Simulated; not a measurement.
## AgBr (Fm-3m): heat capacity C_V against temperature, fitted and tested on a withheld row

The database entry behind the starting cell differs from later determinations by our own check (about 0.6 % short of the room-temperature cell), so it need not match the best structure at ambient conditions.

System: AgBr (Fm-3m), 1 Ag and 1 Br in the cell. Cell as run: a = 4.131, b = 4.131, c = 4.131 Å, angles 60.0, 60.0, 60.0°, 2 atoms. From the study “AgBr (Fm-3m): from the cell to its phonons”.

Method: DFT PBE, scalar-relativistic, plane waves, PAW; PAW set soft_1. Settings shared by all rows: cutoff 420 eV, 8×8×8 k-mesh, 4×4×4 q-mesh, fixed occupations, PAW set soft 1. Without the field, the optical modes at Γ form one degenerate level at 68 cm⁻¹. With the macroscopic field of the longitudinal modes the top of the zone-centre spectrum lies at 115 cm⁻¹, against 68 cm⁻¹ without it. These are harmonic frequencies at zero temperature: anharmonic shifts, linewidths and thermal expansion are left out.

Harmonic thermodynamic functions per atom, from the density of states. Interpolated from a 4×4×4 q mesh.

Results; the value marked ? is withheld:

| temperature (K) | heat capacity C_V (J/mol-atom/K) |
| --- | --- |
| 0 | 0.00 |
| 50 | 18.32 |
| 100 | 22.89 |
| 200 | ? |
| 300 | 24.70 |
| 400 | 24.80 |
| 500 | 24.85 |
| 600 | 24.88 |
| 700 | 24.90 |
| 800 | 24.91 |
| 900 | 24.91 |
| 1000 | 24.92 |

**Question.** Fit the rows given and predict the heat capacity C_V at temperature = 200 K.

**Law.** At high temperature the harmonic heat capacity approaches 3R as C_V = 3R (1 − Θ²/20T² + b/T⁴), a parabola in 1/T², with Θ the second-moment Debye temperature. Only rows above 0.85 × 3R are used. In symbols, C_V = c0 + c1 w + c2 w², w = 10⁴/T², with heat capacity C_V in J/mol-atom/K.

**Fit.** Least squares on 9 rows gives c0 = 24.9412, c1 = -2.2099 and c2 = 0.15876.

| temperature (K) | w | computed | fit | computed − fit |
| --- | --- | --- | --- | --- |
| 100 | 1 | 22.89 | 22.890 | 0.000 |
| 300 | 0.11111 | 24.70 | 24.698 | 0.002 |
| 400 | 0.0625 | 24.80 | 24.804 | -0.004 |
| 500 | 0.04 | 24.85 | 24.853 | -0.003 |
| 600 | 0.027778 | 24.88 | 24.880 | 0.000 |
| 700 | 0.020408 | 24.90 | 24.896 | 0.004 |
| 800 | 0.015625 | 24.91 | 24.907 | 0.003 |
| 900 | 0.012346 | 24.91 | 24.914 | -0.004 |
| 1000 | 0.01 | 24.92 | 24.919 | 0.001 |

The intercept, 24.94, stands against 3R = 24.94 J/(mol K). From the linear term, Θ = √(−20 × 10⁴ c1 / c0) = 133 K.

**Prediction.** At temperature = 200 K, w = 0.25, so the law predicts 24.399 J/mol-atom/K. The computed value is 24.40 J/mol-atom/K, within one unit of its last digit of the prediction. The row lies between fitted rows, so this is an interpolation. The miss is of the size of the rounding of the printed values.

The run (DFPT phonons, PBE, AgBr, 2 atoms, k-mesh 8×8×8, cutoff 420 eV, q-mesh 4×4×4) took 1.7 min on 4 threads of Arm Neoverse V1, shared host.

[Hosts, paths, dates, database ids (printed as entryN), source tags and the programs' standing remarks are cut or masked in the printed files.]
